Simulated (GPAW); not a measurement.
## Core-hole calculation of the Se K edge in ZnCdSe2 (P3m1)

How do site, polarisation and core hole shape the Se K edge of ZnCdSe2 (P3m1)?

Method: X-ray absorption from dipole matrix elements to empty bands, plane-wave PAW LDA, in GPAW 26.7.0.

## Step 1: Starting point

Symmetry: P3m1, No. 156, trigonal system. Conventional cell: a = 4.225 Å, b = 4.225 Å, c = 6.925 Å, α = 90.00°, β = 90.00°, γ = 120.00°. Nearest to Cd lie 4 Se at 2.64 to 2.69 Å. Nearest to Se lie 1 Zn at 2.48 Å and 3 Cd at 2.64 Å. Se has 3 Zn at 2.55 Å and 1 Cd at 2.69 Å nearest. Nearest to Zn lie 4 Se at 2.48 to 2.55 Å. Farther neighbours and most contacts between anions are not listed.

As a file:

```xyz
4
Lattice="4.2250 0.0000 0.0000 -2.1125 3.6589 0.0000 0.0000 0.0000 6.9253" Properties=species:S:1:pos:R:3 pbc="T T T"
Cd    2.1125    1.2196    3.4428
Se    0.0000    0.0000    4.4474
Se    2.1125    1.2196    0.7517
Zn    0.0000    0.0000    0.0009
```

## Step 2: The field without a hole

The ground state comes first: it tells whether the system has a gap, which decides how the excited electron is treated.

scf.py

```python
import numpy as np
from ase import Atoms
from ase.parallel import parprint, paropen
from gpaw import GPAW, PW, FermiDirac, Mixer, MixerDif, setup_paths
from gpaw.test import gen
setup_paths.insert(0, '.')
gen('Se', name='nch1s', xcname='LDA', corehole=(1, 0, 0), write_xml=True)
from gpaw.mpi import world
world.barrier()

atoms = Atoms('CdSe2Zn',
    cell=[[4.22496852, 0, 0],
     [-2.11248426, 3.65893006, 0],
     [0, 0, 6.925334]],
    scaled_positions=[[0.66666667, 0.33333333, 0.497138],
     [0, 0, 0.642196],
     [0.66666667, 0.33333333, 0.10854],
     [0, 0, 0.000126]],
    pbc=True)
atoms.calc = calc = GPAW(legacy_gpaw=True, mode=PW(430, force_complex_dtype=True), xc='LDA', setups={1: 'nch1s'},
    kpts={'size': (7, 7, 4), 'gamma': True}, occupations=FermiDirac(0.05),
    charge=0, mixer=Mixer(0.1, 5, 50), maxiter=150,
    convergence={'density': 0.0001, 'eigenstates': 1e-6}, txt='scf.txt')
energy = atoms.get_potential_energy() + calc.get_reference_energy()
ef = calc.get_fermi_level()
out = dict(energy=energy, fermi=ef, forces=atoms.get_forces().tolist())
parprint(f'all-electron energy {energy:.4f} eV, Fermi level {ef:.4f} eV')
ev = np.array([[calc.get_eigenvalues(k, s) for k in range(len(calc.get_ibz_k_points()))] for s in range(calc.get_number_of_spins())])
out['homo'], out['lumo'], out['counts'] = ev[ev < ef].max(), ev[ev > ef].min(), sorted(set((ev < ef).sum((0, 2)).tolist()))
out['filled'] = (ev[:, 0] < ef).sum(1).tolist()
import json
with paropen('out.json', 'w') as f:
    json.dump(out, f)
```

The run is started by

```bash
$ OMP_NUM_THREADS=1 mpirun -n 4 gpaw python scf.py
```

Numbers of over 12 decimals in the logs are rounded to 6 here.

Log:

```text
Input parameters:
  convergence: {density: 0.0001,
                eigenstates: 1e-06}
  kpts: {gamma: True,
         size: (7, 7, 4)}
  maxiter: 150
  mixer: {backend: pulay,
          beta: 0.1,
          method: separate,
          nmaxold: 5,
          weight: 50}
  mode: {ecut: 430.0,
         force_complex_dtype: True,
         name: pw}
  occupations: {fixmagmom: False,
                name: fermi-dirac,
                width: 0.05}
  setups: {1: nch1s}

Initialize ...

[... PAW data sets ...]

Reference energy: -332858.215631  # eV

Spin-paired calculation

[... convergence settings ...]
Symmetries present (total): 2
  [... symmetry matrices ...]

196 k-points: 7 x 7 x 4 Monkhorst-Pack grid + [0.000000,0.000000,1/8]
60 k-points in the irreducible part of the Brillouin zone
       k-points in crystal coordinates                weights
   0:     0.00000000    0.00000000    0.00000000          1/196
   1:     0.00000000    0.00000000    0.25000000          2/196
   2:     0.00000000    0.00000000    0.50000000          1/196
   3:     0.00000000    0.14285714   -0.25000000          2/196
   4:     0.00000000    0.14285714    0.00000000          2/196
   5:     0.00000000    0.14285714    0.25000000          2/196
   6:     0.00000000    0.14285714    0.50000000          2/196
   7:     0.00000000    0.28571429   -0.25000000          2/196
   8:     0.00000000    0.28571429    0.00000000          2/196
   9:     0.00000000    0.28571429    0.25000000          2/196
          ...
  59:     0.42857143    0.42857143    0.50000000          4/196

Wave functions: Plane wave expansion
  Cutoff energy: 430.000 eV
  Number of coefficients (min, max): 2152, 2192
  Pulay-stress correction: 0.000000 eV/Ang^3 (de/decut=0.000000)
  Using FFTW library
  Wavefunction extrapolation:
    Improved wavefunction reuse through dual PAW basis

Occupation numbers: Fermi-Dirac:
  width: 0.0500  # eV

Eigensolver
   Davidson(niter=2)

Densities:
  Coarse grid: 21*21*35 grid
  Fine grid: 42*42*70 grid
  Total Charge: 0.000000

Density mixing:
  Method: separate
  Backend: pulay
  Linear mixing parameter: 0.1
  old densities: 5
  Width of damping distribution: 1.1
  Damping of long wavelength oscillations: 50

[... Hamiltonian set-up ...]
Number of atoms: 4
Number of atomic orbitals: 26
Number of bands in calculation: 26
Number of valence electrons: 36
Bands to converge: occupied

... initialized

Initializing position-dependent things.

Density initialized from atomic densities
Creating initial wave functions:
  26 bands from LCAO basis set

       Se
             Cd

             Se
       Zn

Atomic positions and initial magnetic moments

Positions:
   0 Cd     2.112484    1.219643    3.442847    ( 0.0000,  0.0000,  0.0000)
   1 Se     0.000000    0.000000    4.447422    ( 0.0000,  0.0000,  0.0000)
   2 Se     2.112484    1.219643    0.751676    ( 0.0000,  0.0000,  0.0000)
   3 Zn     0.000000    0.000000    0.000873    ( 0.0000,  0.0000,  0.0000)

Unit cell:
           periodic     x           y           z      points  spacing
  1. axis:    yes    4.224969    0.000000    0.000000    21     0.1742
  2. axis:    yes   -2.112484    3.658930    0.000000    21     0.1742
  3. axis:    yes    0.000000    0.000000    6.925334    35     0.1979

  Lengths:   4.224969   4.224969   6.925334
  Angles:   90.000000  90.000000 120.000000

Effective grid spacing dv^(1/3) = 0.1907

iter:   1   -14.599494
iter:   2   -14.423701   -1.38  -1.21
iter:   3   -14.092301   -1.35  -1.29
iter:   4   -14.091916   -2.51  -1.63
iter:   5   -14.133636   -1.85  -1.67
iter:   6   -14.066749   -2.54  -2.06
iter:   7   -14.061856   -2.72  -2.50
iter:   8   -14.061554c  -4.53  -3.23
iter:   9   -14.061532c  -4.51  -3.35
iter:  10   -14.061615c  -4.90  -3.36
iter:  11   -14.061513c  -5.42  -3.38
iter:  12   -14.061482c  -5.28  -3.82
iter:  13   -14.061480c  -6.52c -4.25c

Converged after 13 iterations.

Dipole moment: (2.580057, -1.489596, -5.497183) |e|*Ang

Energy contributions relative to reference atoms: (reference = -332858.215631)

Kinetic:        +19.588878
Potential:      -17.952541
External:        +0.000000
XC:             -15.710237
Entropy (-ST):   -0.000177
Local:           +0.012509
SIC:             +0.000000
--------------------------
Free energy:    -14.061569
Extrapolated:   -14.061480

Showing only first 2 kpts
 Kpt  Band  Eigenvalues  Occupancy
  0    16      2.96940    1.97814
  0    17      2.96940    1.97814
  0    18      3.36505    0.06411
  0    19      4.97273    0.00000

  1    16      2.86165    1.99744
  1    17      2.86165    1.99744
  1    18      4.39722    0.00000
  1    19      5.16374    0.00000

Fermi level: 3.19467

Gap: 0.396 eV
Transition (v -> c):
  (s=0, k=0, n=17, [0.00, 0.00, 0.00]) -> (s=0, k=0, n=18, [0.00, 0.00, 0.00])
No difference between direct/indirect transitions

Forces in eV/Ang:
  0 Cd    0.00000   -0.00000   -0.02072
  1 Se    0.00000    0.00000   -0.03823
  2 Se    0.00000   -0.00000    0.08135
  3 Zn    0.00000    0.00000   -0.02355
Scalar-relativistic atomic LDA calculation for Se (Selenium, Z=34)
Core hole in 1s state (1s occupation: 2.0)
600 radial gridpoints.
|------------------------------------------------|
|------------------------------------------------|
[... the atom generator's iteration count ...]

Energy contributions:
-------------------------
Kinetic:    +2473.673807
XC:           -84.568572
Potential:  -4815.191637
-------------------------
Total:      -2426.086403

state      eigenvalue         ekin         rmax
-----------------------------------------------
1s^2.0 :  -458.454063   585.610500        0.029
2s^2.0 :   -58.944272   113.958427        0.165
2p^6.0 :   -51.926385   111.024402        0.132
3s^2.0 :    -7.811225    26.858720        0.503
3p^6.0 :    -5.612216    24.321149        0.500
3d^10.0:    -1.962010    19.216000        0.451
4s^2.0 :    -0.642093     3.714776        1.502
4p^4.0 :    -0.244602     2.288913        1.798
-----------------------------------------------
(units: Bohr and Hartree)

Generating PAW setup
Kinetic energy of the core from tauc = 2487.595922257786
Cutoffs:
rc(s)=1.600
rc(p)=1.900
rc(d)=1.600
rc(vbar)=1.440
rc(comp)=1.600
rc(nct)=1.900

Kinetic energy of the core states: 2457.088603
Charge: 0.0
Core electrons: 28.0
Valence electrons: 6.0
Pseudo-core charge: 1.089569
Shape function alpha=3.906
Pseudo-electron charge 7.390631
state    eigenvalue         norm
--------------------------------
4s(2) :    -0.642093     1.095786
*s    :     0.357907
4p(4) :    -0.244602     1.027373
*p    :     0.755398
*d    :     0.000000
--------------------------------

Diagonalizing with gridspacing h=0.050

state   all-electron     PAW
-------------------------------
4s:      -0.642093    -0.642657
4p:      -0.244602    -0.244988
*d:                    0.040490
*f:                    0.073581
-------------------------------
all-electron energy -332872.2771 eV, Fermi level 3.1947 eV
```

Run time: 13 s. Hardware: 4 MPI ranks of Intel Xeon Platinum 8488C (Sapphire Rapids), shared host; peak memory 0.21 GiB; 52 s of CPU time.

The mesh shows a gap of 0.40 eV, so the hole is first treated in a charged cell, without the excited electron.

## Step 3: Spectrum without a core hole, Se atom 2

This cheap baseline ignores the attraction of the hole: it shows the absorber's empty states as they are in the ground state. The data set with a hole of occupation 0 only carries the core orbital.

The absorber has 1 Zn at 2.48 Å and 3 Cd at 2.64 Å (distorted tetrahedral, site symmetry 3m).

xas.py

```python
import numpy as np
from ase import Atoms
from ase.parallel import parprint, paropen
from gpaw import GPAW, PW, FermiDirac, Mixer, MixerDif, setup_paths
from gpaw.test import gen
setup_paths.insert(0, '.')
gen('Se', name='nch1s', xcname='LDA', corehole=(1, 0, 0), write_xml=True)
from gpaw.mpi import world
world.barrier()

atoms = Atoms('CdSe2Zn',
    cell=[[4.22496852, 0, 0],
     [-2.11248426, 3.65893006, 0],
     [0, 0, 6.925334]],
    scaled_positions=[[0.66666667, 0.33333333, 0.497138],
     [0, 0, 0.642196],
     [0.66666667, 0.33333333, 0.10854],
     [0, 0, 0.000126]],
    pbc=True)
atoms.calc = calc = GPAW(legacy_gpaw=True, mode=PW(430, force_complex_dtype=True), xc='LDA', setups={1: 'nch1s'},
    kpts={'size': (7, 7, 4), 'gamma': True}, occupations=FermiDirac(0.02),
    charge=0, mixer=Mixer(0.1, 5, 50), maxiter=150,
    convergence={'density': 0.0001, 'eigenstates': 1e-6}, txt='scf.txt')
energy = atoms.get_potential_energy() + calc.get_reference_energy()
ef = calc.get_fermi_level()
out = dict(energy=energy, fermi=ef, forces=atoms.get_forces().tolist())
parprint(f'all-electron energy {energy:.4f} eV, Fermi level {ef:.4f} eV')
ev = np.array([[calc.get_eigenvalues(k, s) for k in range(len(calc.get_ibz_k_points()))] for s in range(calc.get_number_of_spins())])
out['homo'], out['lumo'], out['counts'] = ev[ev < ef].max(), ev[ev > ef].min(), sorted(set((ev < ef).sum((0, 2)).tolist()))
out['filled'] = (ev[:, 0] < ef).sum(1).tolist()

from ase.units import Ha
from gpaw.xas import dipole_matrix_elements
nb = int(calc.get_number_of_electrons() / 2) + 67
top, nb = nb, nb + 8 + nb // 12
nscf = calc.fixed_density(kpts={'size': (5, 5, 3), 'gamma': True}, nbands=nb,
    convergence={'bands': top, 'eigenstates': 5e-3}, maxiter=60, txt='nscf.txt')
cell = atoms.cell.array
ops = [cell.T @ U.T @ np.linalg.inv(cell.T) for U in nscf.wfs.kd.symmetry.op_scc]
filled = [18]  # bands filled in the ground state, by spin
E = np.arange(-25, 34, 0.1)
fwhm = np.interp(E, [4, 25], [2.33, 3.5])
Y, X, zero, highest = 0, 0, 1e9, 1e9
for spin in range(nscf.get_number_of_spins()):
    wfs = nscf.wfs
    mine = wfs.bd.get_slice()  # this rank's bands
    A = dipole_matrix_elements(wfs.setups[1])
    eps = np.zeros((wfs.kd.nibzkpts, nb))
    d = np.zeros((3, A.shape[1], wfs.kd.nibzkpts, nb), complex)
    for kpt in wfs.kpt_u:
        if kpt.s == spin and 1 in kpt.P_ani:
            eps[kpt.k, mine] = kpt.eps_n * Ha
            d[:, :, kpt.k, mine] = (kpt.weight * wfs.nspins / 2) ** 0.5 * np.inner(A, kpt.P_ani[1])
    world.sum(eps)
    world.sum(d)
    T = np.einsum('amkn,bmkn->abkn', d, d.conj()).real
    T = sum(np.einsum('ai,ijkn,bj->abkn', R, T, R) for R in ops) / len(ops)
    empty = np.ones_like(eps, bool) & (np.arange(nb) >= filled[spin])
    zero, highest = min(zero, eps[empty].min()), min(highest, eps[:, top - 1].min())
    lines = [(eps, T, empty)] if spin == 0 else lines + [(eps, T, empty)]
for eps, T, empty in lines:
    f = np.einsum('aakn->akn', T).reshape(3, -1)
    x = eps.ravel() - zero
    w = np.interp(x, E, fwhm) / 2.35482
    g = np.exp(-0.5 * ((E[:, None] - x) / w) ** 2) / (w * (2 * np.pi) ** 0.5)
    Y = Y + (f * empty.ravel()) @ g.T
    X = X + (f * ~empty.ravel()) @ g.T
out.update(E=E.round(2).tolist(), xas=Y.tolist(), xes=X.tolist(), zero=zero, valid=highest - zero, nk=len(eps), nb=nb)
for i in range(0, len(E), 10):
    parprint(f'{E[i]:7.2f}', *(f'{v:10.3e}' for v in Y[:, i]))
import json
with paropen('out.json', 'w') as f:
    json.dump(out, f)
```

The run is started by

```bash
$ OMP_NUM_THREADS=1 mpirun -n 4 gpaw python xas.py
```

Log:

```text
Input parameters:
  convergence: {density: 0.0001,
                eigenstates: 1e-06}
  kpts: {gamma: True,
         size: (7, 7, 4)}
  maxiter: 150
  mixer: {backend: pulay,
          beta: 0.1,
          method: separate,
          nmaxold: 5,
          weight: 50}
  mode: {ecut: 430.0,
         force_complex_dtype: True,
         name: pw}
  occupations: {fixmagmom: False,
                name: fermi-dirac,
[...]
*p    :     0.755398
*d    :     0.000000
--------------------------------

Diagonalizing with gridspacing h=0.050

state   all-electron     PAW
-------------------------------
4s:      -0.642093    -0.642657
4p:      -0.244602    -0.244988
*d:                    0.040490
*f:                    0.073581
-------------------------------
all-electron energy -332872.2772 eV, Fermi level 3.1743 eV
[...]
32.00  1.198e-07  1.198e-07  8.068e-08
  33.00  1.237e-07  1.237e-07  8.315e-08
[key lines of the parts left out:]
Converged after 13 iterations.
Dipole moment: (2.580035, -1.489584, -5.497134) |e|*Ang
Free energy:    -14.061537
Fermi level: 3.17426
```

Elapsed: 24 s, on 4 MPI ranks; peak memory 0.29 GiB; 95 s of CPU time.

The Se K spectrum, Se atom 2, no core hole (energy from the lowest empty level; intensity scaled to a mean of 1 over the first 20 eV; polarised curves are means over the symmetry-equivalent atoms):

```tsv
E (eV)	isotropic	ε ⊥ c	ε ∥ c
-2.0	0.00	0.00	0.00
-1.0	0.00	0.00	0.00
0.0	0.04	0.03	0.05
1.0	0.21	0.19	0.25
2.0	0.63	0.60	0.69
3.0	1.07	1.06	1.09
4.0	1.31	1.33	1.29
5.0	1.45	1.44	1.47
6.0	1.58	1.51	1.74
7.0	1.67	1.61	1.80
8.0	1.55	1.63	1.41
9.0	1.29	1.40	1.07
10.0	0.96	0.96	0.96
11.0	0.70	0.61	0.88
12.0	0.62	0.52	0.82
13.0	0.76	0.71	0.85
14.0	0.97	0.98	0.94
15.0	1.03	1.04	1.01
16.0	0.95	0.91	1.03
17.0	0.88	0.81	1.00
18.0	0.89	0.86	0.96
19.0	0.91	0.92	0.87
20.0	0.87	0.90	0.81
21.0	0.82	0.81	0.83
22.0	0.81	0.76	0.92
23.0	0.85	0.80	0.95
24.0	0.92	0.92	0.91
25.0	1.01	1.07	0.88
26.0	1.05	1.13	0.89
27.0	0.98	1.02	0.90
28.0	0.86	0.84	0.90
29.0	0.81	0.76	0.91
30.0	0.87	0.86	0.90
31.0	0.98	1.04	0.85
32.0	1.07	1.20	0.81
```

Main maxima below 30 eV (height): 7.0 eV (1.67), 14.8 eV (1.03), 18.8 eV (0.91) and 25.8 eV (1.05). A K edge sees empty p states on the absorber.

The same matrix elements for filled bands give the Se K emission of Se atom 2 (ground-state approximation; energy from the lowest empty level, largest value 1):

```tsv
E (eV)	emission
-24.00	0.00
-23.25	0.00
-22.50	0.00
-21.75	0.00
-21.00	0.00
-20.25	0.00
-19.50	0.00
-18.75	0.00
-18.00	0.00
-17.25	0.00
-16.50	0.00
-15.75	0.00
-15.00	0.00
-14.25	0.00
-13.50	0.00
-12.75	0.00
-12.00	0.00
-11.25	0.00
-10.50	0.00
-9.75	0.01
-9.00	0.04
-8.25	0.06
-7.50	0.07
-6.75	0.07
-6.00	0.10
-5.25	0.21
-4.50	0.34
-3.75	0.48
-3.00	0.68
-2.25	0.92
-1.50	0.99
-0.75	0.74
0.00	0.38
0.75	0.12
1.50	0.03
2.25	0.00
3.00	0.00
```

Emission maxima: -1.8 eV (1.00).

## Step 4: Spectrum without a core hole, Se atom 3

Without a hole the spectrum is the empty density of states of the right symmetry on the absorber, weighted by matrix elements. It needs only the small cell and serves as the baseline. The data set with a hole of occupation 0 only carries the core orbital.

The absorber has 3 Zn at 2.55 Å and 1 Cd at 2.69 Å (distorted tetrahedral, site symmetry 3m).

xas.py: that of step 3 with these lines changed.

```diff
@@ -19,3 +19,3 @@
     pbc=True)
-atoms.calc = calc = GPAW(legacy_gpaw=True, mode=PW(430, force_complex_dtype=True), xc='LDA', setups={1: 'nch1s'},
+atoms.calc = calc = GPAW(legacy_gpaw=True, mode=PW(430, force_complex_dtype=True), xc='LDA', setups={2: 'nch1s'},
     kpts={'size': (7, 7, 4), 'gamma': True}, occupations=FermiDirac(0.02),
@@ -46,3 +46,3 @@
     mine = wfs.bd.get_slice()  # this rank's bands
-    A = dipole_matrix_elements(wfs.setups[1])
+    A = dipole_matrix_elements(wfs.setups[2])
     eps = np.zeros((wfs.kd.nibzkpts, nb))
@@ -50,5 +50,5 @@
     for kpt in wfs.kpt_u:
-        if kpt.s == spin and 1 in kpt.P_ani:
+        if kpt.s == spin and 2 in kpt.P_ani:
             eps[kpt.k, mine] = kpt.eps_n * Ha
-            d[:, :, kpt.k, mine] = (kpt.weight * wfs.nspins / 2) ** 0.5 * np.inner(A, kpt.P_ani[1])
+            d[:, :, kpt.k, mine] = (kpt.weight * wfs.nspins / 2) ** 0.5 * np.inner(A, kpt.P_ani[2])
     world.sum(eps)
```

Log:

```text
Input parameters:
  convergence: {density: 0.0001,
                eigenstates: 1e-06}
  kpts: {gamma: True,
         size: (7, 7, 4)}
  maxiter: 150
  mixer: {backend: pulay,
          beta: 0.1,
          method: separate,
          nmaxold: 5,
          weight: 50}
  mode: {ecut: 430.0,
         force_complex_dtype: True,
         name: pw}
  occupations: {fixmagmom: False,
                name: fermi-dirac,
[...]
*p    :     0.755398
*d    :     0.000000
--------------------------------

Diagonalizing with gridspacing h=0.050

state   all-electron     PAW
-------------------------------
4s:      -0.642093    -0.642657
4p:      -0.244602    -0.244988
*d:                    0.040490
*f:                    0.073581
-------------------------------
all-electron energy -332872.2772 eV, Fermi level 3.1743 eV
[...]
32.00  1.152e-07  1.152e-07  1.017e-07
  33.00  1.142e-07  1.142e-07  9.642e-08
[key lines of the parts left out:]
Converged after 13 iterations.
Dipole moment: (2.580035, -1.489584, -5.497134) |e|*Ang
Free energy:    -14.061537
Fermi level: 3.17426
```

The job ended after 23 s (4 MPI ranks; peak memory 0.29 GiB).

The Se K spectrum, Se atom 3, no core hole (energy from the lowest empty level; intensity scaled to a mean of 1 over the first 20 eV; polarised curves are means over the symmetry-equivalent atoms):

```tsv
E (eV)	isotropic	ε ⊥ c	ε ∥ c
-2.0	0.00	0.00	0.00
-1.5	0.00	0.00	0.00
-1.0	0.00	0.00	0.00
-0.5	0.02	0.02	0.02
0.0	0.05	0.05	0.05
0.5	0.13	0.13	0.13
1.0	0.27	0.27	0.29
1.5	0.50	0.48	0.54
2.0	0.78	0.74	0.85
2.5	1.05	1.01	1.14
3.0	1.26	1.22	1.35
3.5	1.38	1.36	1.42
4.0	1.42	1.43	1.40
4.5	1.40	1.44	1.33
5.0	1.38	1.44	1.27
5.5	1.40	1.46	1.28
6.0	1.47	1.51	1.39
6.5	1.57	1.59	1.53
7.0	1.63	1.64	1.60
7.5	1.60	1.62	1.55
8.0	1.49	1.53	1.39
8.5	1.33	1.39	1.20
9.0	1.16	1.21	1.04
9.5	1.00	1.02	0.96
10.0	0.86	0.84	0.91
10.5	0.75	0.69	0.88
11.0	0.69	0.60	0.85
11.5	0.68	0.60	0.83
12.0	0.71	0.66	0.82
12.5	0.78	0.77	0.80
13.0	0.85	0.87	0.79
13.5	0.88	0.94	0.77
14.0	0.89	0.96	0.74
14.5	0.87	0.94	0.73
15.0	0.84	0.90	0.74
15.5	0.83	0.86	0.76
16.0	0.83	0.84	0.80
16.5	0.85	0.86	0.85
17.0	0.90	0.90	0.90
17.5	0.96	0.97	0.93
18.0	1.00	1.03	0.93
18.5	1.01	1.06	0.91
19.0	0.99	1.06	0.86
19.5	0.94	1.00	0.80
20.0	0.87	0.93	0.76
20.5	0.81	0.84	0.75
21.0	0.77	0.77	0.76
21.5	0.75	0.72	0.79
22.0	0.75	0.70	0.83
22.5	0.76	0.71	0.86
23.0	0.79	0.75	0.87
23.5	0.83	0.80	0.87
24.0	0.87	0.87	0.87
24.5	0.92	0.94	0.87
25.0	0.96	1.00	0.89
25.5	0.99	1.02	0.92
26.0	0.98	1.00	0.94
26.5	0.95	0.94	0.97
27.0	0.89	0.85	0.98
27.5	0.83	0.76	0.98
28.0	0.78	0.68	0.98
28.5	0.76	0.64	0.99
29.0	0.76	0.64	1.00
29.5	0.79	0.68	1.02
30.0	0.85	0.76	1.04
30.5	0.92	0.86	1.04
31.0	0.99	0.97	1.04
31.5	1.04	1.06	1.02
32.0	1.07	1.12	0.99
```

Main maxima below 30 eV (height): 4.0 eV (1.42), 7.2 eV (1.63), 13.8 eV (0.89), 18.4 eV (1.01) and 25.6 eV (0.99). 

The same matrix elements for filled bands give the Se K emission of Se atom 3 (ground-state approximation; energy from the lowest empty level, largest value 1):

```tsv
E (eV)	emission
-24.00	0.00
-23.25	0.00
-22.50	0.00
-21.75	0.00
-21.00	0.00
-20.25	0.00
-19.50	0.00
-18.75	0.00
-18.00	0.00
-17.25	0.00
-16.50	0.00
-15.75	0.00
-15.00	0.00
-14.25	0.00
-13.50	0.00
-12.75	0.00
-12.00	0.00
-11.25	0.00
-10.50	0.00
-9.75	0.00
-9.00	0.01
-8.25	0.03
-7.50	0.06
-6.75	0.09
-6.00	0.14
-5.25	0.23
-4.50	0.35
-3.75	0.51
-3.00	0.76
-2.25	0.97
-1.50	0.94
-0.75	0.63
0.00	0.28
0.75	0.08
1.50	0.01
2.25	0.00
3.00	0.00
```

Emission maxima: -2.0 eV (1.00).

(Continued in part 2 of 3.)

[Banner, clock and machine lines of the logs are left out without a mark of their own.]

[Logs are printed without paths, hosts, clocks, repeated set-up lines and the standing remarks that a program may print on its own settings, such as how far it seeks lower states.]

[Hosts, paths, dates, database ids (printed as entryN), source tags and the programs' standing remarks are cut or masked in the printed files.]

[Lists of maxima count a maximum above −3 eV only where it reaches 4 % of the highest in the window and stands out from its surroundings by 2 % of it (1.5 % where it reaches 55 %); shoulders and weaker maxima are passed over, and of the rest the first, up to two pre-edge ones and the few strongest are named.]
